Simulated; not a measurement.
**Mg_Al-H in AlN (P6_3mc), charge 0**

Aim: the structure, spin and electronic states of Mg_Al-H in AlN (P6_3mc) with charge 0. The model is a cell of 96 host atoms with 1 Mg put on a site of the host and 1 H added.

Program: an electronic-structure code. Level of theory: plane-wave PAW DFT, r2SCAN; relaxation and single points of a defect supercell. Results are calculated unless marked as measured.

**1. The starting structure**

The cell holds 97 atoms: 47 Al, 48 N, 1 Mg and 1 H. Its edges and angles: a = 10.762 Å, b = 10.762 Å, c = 9.957 Å, α = 90.0°, β = 90.0°, γ = 120.0°. It derives from AlN (space group P6_3mc). Nearest the centre at fractional (0.500, 0.667, 0.440): N82 at 0.00 Å, H97 at 1.03 Å, Al76 at 1.89 Å, Mg77 at 1.89 Å, Al30 at 1.89 Å, Al73 at 1.90 Å, N91 at 3.07 Å, N45 at 3.07 Å.

Known beforehand: the electronic dielectric constant, (4.50, 4.50, 4.73), and the static one, (8.21, 8.21, 9.77), from a response run on this crystal (DFPT, PBEsol) at that run's own cell.

The cell's shortest repeat is 10.0 Å.

**2. Relaxing the atoms, r2SCAN**

Each atom starts 0.05 Å or so off its site in a random direction: a symmetric start keeps its symmetry, and would miss off-centre moves and Jahn–Teller distortions. Forces are taken at the zone centre alone.

The input, q0.relax_smeared/input.yaml:

```yaml
crystal:
  lattice:
    - [4.66011046, 2.69051603, 0.0]
    - [-4.66011046, 2.69051603, 0.0]
    - [0.0, 0.0, 4.97845463]
  atoms:
    - { symbol: Al, position: [0.0, 0.33333333, 0.49718242] }
    - { symbol: Al, position: [0.33333333, 0.0, 0.49718242] }
    - { symbol: Al, position: [0.66666667, 0.66666667, 0.49718242] }
    - { symbol: Al, position: [0.0, 0.66666667, 0.99718242] }
    - { symbol: Al, position: [0.33333333, 0.33333333, 0.99718242] }
    - { symbol: Al, position: [0.66666667, 0.0, 0.99718242] }
    - { symbol: "N", position: [0.0, 0.66666667, 0.37881758] }
    - { symbol: "N", position: [0.33333333, 0.33333333, 0.37881758] }
    - { symbol: "N", position: [0.66666667, 0.0, 0.37881758] }
    - { symbol: "N", position: [0.0, 0.33333333, 0.87881758] }
    - { symbol: "N", position: [0.33333333, 0.0, 0.87881758] }
    - { symbol: "N", position: [0.66666667, 0.66666667, 0.87881758] }
  supercell: [2, 2, 2]
  defects:
    - { substitution: { at: 76, symbol: Mg } }
    - { interstitial: { symbol: H, position: [0.409243, 0.666666, 0.407372] } }
basis:
  ecutwfc: 500
  xc_grid: 2
hamiltonian:
  xc: r2scan
kpoints:
  mp_grid: { grid: [1, 1, 1] }
scf:
  occupations: { method: fermi_dirac, width: 0.01 }
  max_iter: 60
output:
  forces: true
  charged_corrections:
    epsilon: [4.5, 4.5, 4.73]
    static_epsilon: [8.21, 8.21, 9.77]
    defect_position: [0.5, 0.666667, 0.4395]
relax:
  f_tol: 0.01
  max_steps: 80
  random_displacement: { amplitude: 0.05, seed: 7 }
checkpoint:
  write: "../q0.relax_smeared.run"
  compress: false
  write_wavefunctions: true
  write_every: 100000
```

Command:

```bash
$ dft run input.yaml --threads 4 --pin off --max-ram 7536MiB --backend cpu --events-out ev --progress --plain --runs-dir out
```

Numbers of over 12 decimals in the logs are rounded to 6 here.

The log of the run:

```text
[... repeated set-up lines and file paths are left out, and long positions are rounded to six places ...]
Engine: dft, x86_64-unknown-linux-gnu
Pseudopotentials: kind: paw
Pseudopotential: Al, paw, valence charge 3, recommended cutoff 500 eV (meta_gga), Al.paw
Pseudopotential: N, paw, valence charge 5, recommended cutoff 500 eV (meta_gga), N.paw
Pseudopotential: Mg, paw, valence charge 10, recommended cutoff 500 eV (meta_gga), Mg.paw
Pseudopotential: H, paw, valence charge 1, recommended cutoff 500 eV (meta_gga), H.paw
Functional definition: r2SCAN
  parameter k0 = 0.174
  parameter k1 = 0.065
  parameter a1 = 4.9479
  exchange = r2scan_x(k0 = k0, k1 = k1, a1 = a1)
  correlation = r2scan_c
Crystal: 97 atoms, lattice volume = 998.726 Å³
Basis set: ecut = 500 eV, 25387 PW (Γ), exchange–correlation on 160×160×150 points (8 copies of the dense FFT grid, shifted against one another)
Bands: 293, of which v1, the nominal top of the filled ones, is band 196 counted from 1 (195 counted from 0)
Symmetry: 1 space group operations
k-points: 1
Non-local potential: Al, projectors of the file, l = 0: 2, l = 1: 2, l = 2: 1
Non-local potential: N, projectors of the file, l = 0: 2, l = 1: 2, l = 2: 1
Non-local potential: Mg, projectors of the file, l = 0: 3, l = 1: 2, l = 2: 1
Non-local potential: H, projectors of the file, l = 0: 2, l = 1: 1
PAW form: soft (Blöchl's): semilocal exchange-correlation on the pseudo side does not see the compensation charge
PAW frozen core: Al, regenerated for the run's functional (the file was generated under x = pbe(κ = 0.804, μ = 0.219515), c = pbe(β = 0.066725))
PAW frozen core: N, regenerated for the run's functional (the file was generated under x = pbe(κ = 0.804, μ = 0.219515), c = pbe(β = 0.066725))
PAW frozen core: Mg, regenerated for the run's functional (the file was generated under x = pbe(κ = 0.804, μ = 0.219515), c = pbe(β = 0.066725))
PAW one-centre angular grid: Al, 302 points (default); XC on 160 Gauss nodes
PAW one-centre angular grid: N, 302 points (default); XC on 160 Gauss nodes
PAW one-centre angular grid: Mg, 302 points (default); XC on 224 Gauss nodes
PAW one-centre angular grid: H, 302 points (default); XC on 160 Gauss nodes
Initial density: superposition of atomic densities (neutral atoms: chi_scale 0, normalization atom), corrected by the library's trained network
Initial wavefunctions: pseudopotential atomic-orbital guess
Functional: x = r2scan, c = r2scan; τ floored in thin density (d = 2e-4 eV/Å³)
SCF iter   1: F=—  HF=-45958.817342 eV  |F-HF|=—  |Δ(HF+E_count)|=         —  Δρ=7.16e-3  dr2=5.88e-1  dr2_τ=7.77e0  ethr=1.77e-3  ⟨swp⟩=6.0  Hψ=1339  notcnv=0  defer=46
preconditioner: auto → Resta (q_TF=auto, 2.335 Å⁻¹)  ε∞=3.6  [insulator: Δε(μ)=4.529 eV  Ē_g=14.240 eV  σ=0.010 eV  W_gap=1.00  n_scr=210 (ndim 8)  ℏωp=23.0 eV  f_vac=0.000  D(μ)=0.00/eV (n_scr^D=0)  ε∞_Penn≈3.6]
SCF iter   2: F=—  HF=-45962.181004 eV  |F-HF|=—  |Δ(HF+E_count)|=    3.36e0  Δρ=5.12e-3  dr2=2.11e-1  dr2_τ=5.76e-3  ethr=1.50e-4  ⟨swp⟩=3.0  Hψ=549  notcnv=0  defer=88
SCF iter   3: F=—  HF=-45962.149402 eV  |F-HF|=—  |Δ(HF+E_count)|=   3.16e-2  Δρ=1.05e-3  dr2=8.97e-3  dr2_τ=1.39e-3  ethr=5.38e-5  ⟨swp⟩=2.0  Hψ=406  notcnv=0  defer=88
SCF iter   4: F=—  HF=-45962.149306 eV  |F-HF|=—  |Δ(HF+E_count)|=   9.54e-5  Δρ=4.23e-4  dr2=1.81e-3  dr2_τ=3.55e-4  ethr=2.29e-6  ⟨swp⟩=2.0  Hψ=406  notcnv=0  defer=88
SCF iter   5: F=—  HF=-45962.149184 eV  |F-HF|=—  |Δ(HF+E_count)|=   1.23e-4  Δρ=1.26e-4  dr2=1.74e-4  dr2_τ=7.10e-6  ethr=4.61e-7  ⟨swp⟩=2.0  Hψ=440  notcnv=0  defer=88
SCF iter   6: F=—  HF=-45962.149182 eV  |F-HF|=—  |Δ(HF+E_count)|=   1.30e-6  Δρ=3.91e-5  dr2=1.31e-5  dr2_τ=1.94e-6  ethr=4.45e-8  ⟨swp⟩=2.0  Hψ=397  notcnv=0  defer=88
SCF iter   7: F=-45962.149182 eV  HF=-45962.149182 eV  |F-HF|=6.89e-8  |Δ(HF+E_count)|=   5.19e-7  Δρ=7.15e-6  dr2=4.27e-7  dr2_τ=5.00e-8  ethr=6.38e-10  ⟨swp⟩=5.0  Hψ=885  notcnv=0
SCF 1 converged in 7 iterations: F = -45962.149182 eV  dr2 = 4.27e-7
  greatest PAW one-centre occupation: 1.000 electrons in one spin orbital (limit 2), on the Mg atom at site 76 (counted from 0), in its partial waves of l = 0
relax step   1: F+E_penalty+E_count = -45962.14918179 eV  Δ(F+E_penalty+E_count) = +0.000e0 eV  max|allowed force component| = 4.246e0 eV/Å  Δτ_max = 0.0000 Å  (7 SCF iters, dr2 threshold 2.50e-6 eV, accepted)
[... the SCF cycles and remarks between the steps are left out from here to the last step ...]
relax step   2: F+E_penalty+E_count = -45965.40707900 eV  Δ(F+E_penalty+E_count) = -3.258e0 eV  max|allowed force component| = 1.584e0 eV/Å  Δτ_max = 0.1696 Å  (6 SCF iters, dr2 threshold 1.00e-4 eV, accepted)
relax step   3: F+E_penalty+E_count = -45966.30598797 eV  Δ(F+E_penalty+E_count) = -8.989e-1 eV  max|allowed force component| = 1.735e0 eV/Å  Δτ_max = 0.2000 Å  (6 SCF iters, dr2 threshold 1.00e-4 eV, accepted)
relax step   4: F+E_penalty+E_count = -45966.30746355 eV  Δ(F+E_penalty+E_count) = -1.476e-3 eV  max|allowed force component| = 9.549e-1 eV/Å  Δτ_max = 0.1376 Å  (5 SCF iters, dr2 threshold 1.00e-4 eV, accepted)
relax step   5: F+E_penalty+E_count = -45966.38500073 eV  Δ(F+E_penalty+E_count) = -7.754e-2 eV  max|allowed force component| = 8.814e-2 eV/Å  Δτ_max = 0.0641 Å  (4 SCF iters, dr2 threshold 1.00e-4 eV, accepted)
relax step   6: F+E_penalty+E_count = -45966.38608863 eV  Δ(F+E_penalty+E_count) = -1.088e-3 eV  max|allowed force component| = 2.065e-2 eV/Å  Δτ_max = 0.0078 Å  (5 SCF iters, dr2 threshold 4.86e-7 eV, accepted)
SCF iter   1: F=—  HF=-45966.385891 eV  |F-HF|=—  |Δ(HF+E_count)|=         —  Δρ=1.03e-4  dr2=5.93e-5  dr2_τ=9.69e-5  ethr=2.33e-7  ⟨swp⟩=5.0  Hψ=681  notcnv=0  defer=87
SCF iter   2: F=—  HF=-45966.386148 eV  |F-HF|=—  |Δ(HF+E_count)|=   2.58e-4  Δρ=5.58e-5  dr2=1.59e-5  dr2_τ=9.40e-7  ethr=1.51e-8  ⟨swp⟩=3.0  Hψ=533  notcnv=0  defer=87
SCF iter   3: F=—  HF=-45966.386151 eV  |F-HF|=—  |Δ(HF+E_count)|=   2.54e-6  Δρ=9.50e-6  dr2=7.18e-7  dr2_τ=1.79e-7  ethr=4.06e-9  ⟨swp⟩=2.0  Hψ=401  notcnv=0  defer=87
SCF iter   4: F=-45966.386151 eV  HF=-45966.386151 eV  |F-HF|=1.70e-8  |Δ(HF+E_count)|=   1.28e-8  Δρ=3.16e-6  dr2=5.16e-8  dr2_τ=6.02e-9  ethr=2.55e-11  ⟨swp⟩=5.0  Hψ=885  notcnv=0
SCF 7 converged in 4 iterations: F = -45966.386151 eV  dr2 = 5.16e-8
relax step   7: F+E_penalty+E_count = -45966.38615080 eV  Δ(F+E_penalty+E_count) = -6.218e-5 eV  max|allowed force component| = 5.586e-3 eV/Å  Δτ_max = 0.0040 Å  (4 SCF iters, accepted)
NSCF: frozen V_eff on 1 k-points
the band table was solved once a step of the walk had ended and its energy, with any forces and stress, was formed, with the checks that follow a solve (1377 applications of the Hamiltonian). They found nothing against the state; [...]
iter 1 solved again at ethr=1.31e-11 eV; its pass at ethr=3.10e-3 eV (dr2=5.15e-8 eV) is discarded
SCF iter   1: F=—  HF=-45966.386151 eV  |F-HF|=—  |Δ(HF+E_count)|=         —  Δρ=3.16e-6  dr2=5.16e-8  dr2_τ=6.01e-9  ethr=1.31e-11  ⟨swp⟩=1.0  Hψ=813  notcnv=0
SCF iter   2: F=-45966.386151 eV  HF=-45966.386151 eV  |F-HF|=8.61e-9  |Δ(HF+E_count)|=   1.80e-8  Δρ=1.71e-6  dr2=1.50e-8  dr2_τ=8.73e-10  ethr=1.31e-11  ⟨swp⟩=4.0  Hψ=690  notcnv=0
SCF 8 converged in 2 iterations: F = -45966.386151 eV  dr2 = 1.50e-8
NSCF: frozen V_eff on 1 k-points
the band table was solved once a step of the walk had ended and its energy, with any forces and stress, was formed, with the checks that follow a solve (992 applications of the Hamiltonian). They found nothing against the state; [...]
SCF converged after 2 iterations
Free energy (F): -45966.386151 eV
Harris-Foulkes:  -45966.386151 eV  (|F-HF|=8.61e-9)
Internal energy: -45966.386151 eV  (E = F + TS)
E sigma→0 (E₀):  -45966.386151 eV
Fermi energy:    9.432135 eV
--- Per-component energies (eV) ---
  E_band       = 224.251471
  E_kinetic    = 7790.831780
  E_local      = -12614.512322  (includes V_loc(G=0)·N_el)
  E_nonlocal   = 2694.008348
  E_hartree    = 4481.681717
  E_xc         = -4750.459898
  E_vxc        = -5749.351582  (∫ρ·V_xc dr)
  E_paw        = -28742.637875  (= ΣΔE_a)
  E_vpaw       = -1169.576786  (= ΣTr[D̂ρ^β])
  E_aug_tail   = 0.000442  (compensation charges beyond the density's cutoff)
  E_vtau       = 309.488832  (kinetic-family band-sum trace: ∫τ·v_τ [+ j·A + Jᵃ·Aᵃ] dr)
  E_ewald      = -14821.027956
  E_core_change = -4.270386  (= ΣΔE_core)
  E_smearing   = -0.000000  (= −TS)
  E_closure    = 0.000000  (closes the sum)
  Σ components = -45966.386151   (vs F -45966.386151, Δ=0.00e0)
--- Forces (eV/Å), atoms counted from 1 ---
  atom   1  Al    -0.00002030     0.00022690    -0.00013584
  atom   2  Al    -0.00002418    -0.00009222    -0.00002423
  [... 27 atoms left out ...]
  atom  30  Al     0.00077542    -0.00201595     0.00262143
  [... 14 atoms left out ...]
  atom  45  N     -0.00037928    -0.00055173    -0.00071749
  [... 27 atoms left out ...]
  atom  73  Al     0.00049234     0.00033003    -0.00252536
  [... 2 atoms left out ...]
  atom  76  Al    -0.00125787     0.00161395     0.00262897
  atom  77  Mg     0.00095491     0.00054178    -0.00006152
  [... 1 atom left out ...]
  atom  79  N      0.00019890    -0.00077022     0.00065417
  [... 2 atoms left out ...]
  atom  82  N      0.00429028     0.00239720    -0.00052576
  [... 8 atoms left out ...]
  atom  91  N     -0.00065880    -0.00015043    -0.00065260
  atom  92  N      0.00041202     0.00022821     0.00006404
  [... 4 atoms left out ...]
  atom  97  H     -0.00557219    -0.00316840    -0.00157631
  max |Σ_I F_I| component: 8.70e-3 eV/Å
--- Band table (eV) ---
  k-point 0: bands = ["-68.3616", "-33.5257", "-33.4608", "-33.4473", [... 285 left out ...] "18.3664", "18.5459", "18.5788", "18.6109"]
--- Relaxed structure (7 steps of the walk, 7 accepted, 0 SCFs on fresh bases) ---
  F+E_penalty+E_count = -45966.38615080 eV   max|allowed force component| = 5.586e-3 eV/Å
  atoms:
    - { symbol: Al, position: [0.000516, 0.166319, 0.248941] }
    - { symbol: Al, position: [0.167049, -0.000704, 0.248745] }
    [... 27 atoms left out ...]
    - { symbol: Al, position: [0.325278, 0.487793, 0.504845] }
    [... 14 atoms left out ...]
    - { symbol: N, position: [0.333319, 0.498951, 0.692111] }
    [... 27 atoms left out ...]
    - { symbol: Al, position: [0.502563, 0.666258, 0.234065] }
    [... 2 atoms left out ...]
    - { symbol: Al, position: [0.503748, 0.844730, 0.504845] }
    - { symbol: Mg, position: [0.665753, 0.666262, 0.495498] }
    [... 1 atom left out ...]
    - { symbol: N, position: [0.500816, 0.834357, 0.188542] }
    [... 2 atoms left out ...]
    - { symbol: N, position: [0.477523, 0.666261, 0.429978] }
    [... 8 atoms left out ...]
    - { symbol: N, position: [0.500629, 0.833571, 0.692111] }
    - { symbol: N, position: [0.664659, 0.666262, 0.700211] }
    [... 4 atoms left out ...]
    - { symbol: H, position: [0.386492, 0.666261, 0.398711] }
```

Wall time 54 s (4 threads of Intel Xeon Platinum 8488C (Sapphire Rapids), shared host); peak memory 1.7 GiB.

Relaxation path:

```
step  energy less that of the first step (eV)  largest force component (eV/Å)
   1                                   0.0000                          4.2465
   2                                  -3.2579                          1.5843
   3                                  -4.1568                          1.7351
   4                                  -4.1583                          0.9549
   5                                  -4.2358                          0.0881
   6                                  -4.2369                          0.0206
   7                                  -4.2370                          0.0056
```

The atoms that moved most (Å, from the sites as typed, ahead of the random displacement, the mean shift of all atoms taken out):

```
atom      dx      dy      dz  length
 H97  -0.212  -0.123  -0.086   0.260
 N82  -0.210  -0.121  -0.094   0.260
Al73   0.024   0.014  -0.144   0.147
Al76  -0.075   0.083   0.062   0.129
Al30   0.035  -0.107   0.062   0.129
 N84  -0.013   0.113  -0.042   0.121
 N83   0.092  -0.068  -0.042   0.121
 N92  -0.019  -0.011   0.108   0.110
```

The largest force component ends at 0.0056 eV/Å, within the tolerance of 0.01 eV/Å. The energy fell by 4.24 eV, counted from the randomly displaced start.

Neighbours of the ideal centre at the end:

```
atom  distance (Å)
 N82         0.258
 H97         1.285
Mg77         1.871
Al76         2.005
Al30         2.011
Al73         2.046
 N79         3.080
 N33         3.084
 N80         3.087
 N91         3.089
 N45         3.093
 N36         3.098
 N35         3.102
Al85         3.121
 N59         3.122
 N12         3.129
```

Neighbours of the added atoms: H97: N82 1.03, Al30 1.99, Al76 1.99 Å.

(Continued in part 2 of 2.)

[Logs are printed without paths, hosts, clocks, repeated set-up lines and the standing remarks that a program may print on its own settings, such as how far it seeks lower states.]

[Hosts, paths, dates, database ids (printed as entryN), source tags and the programs' standing remarks are cut or masked in the printed files.]

[A defect's name tells the site on which it was built; relaxed atoms can leave that site.]

[For some hosts the program warned that the k-mesh of the response run may be too coarse for force constants and the static dielectric constant; such warnings are not shown here.]
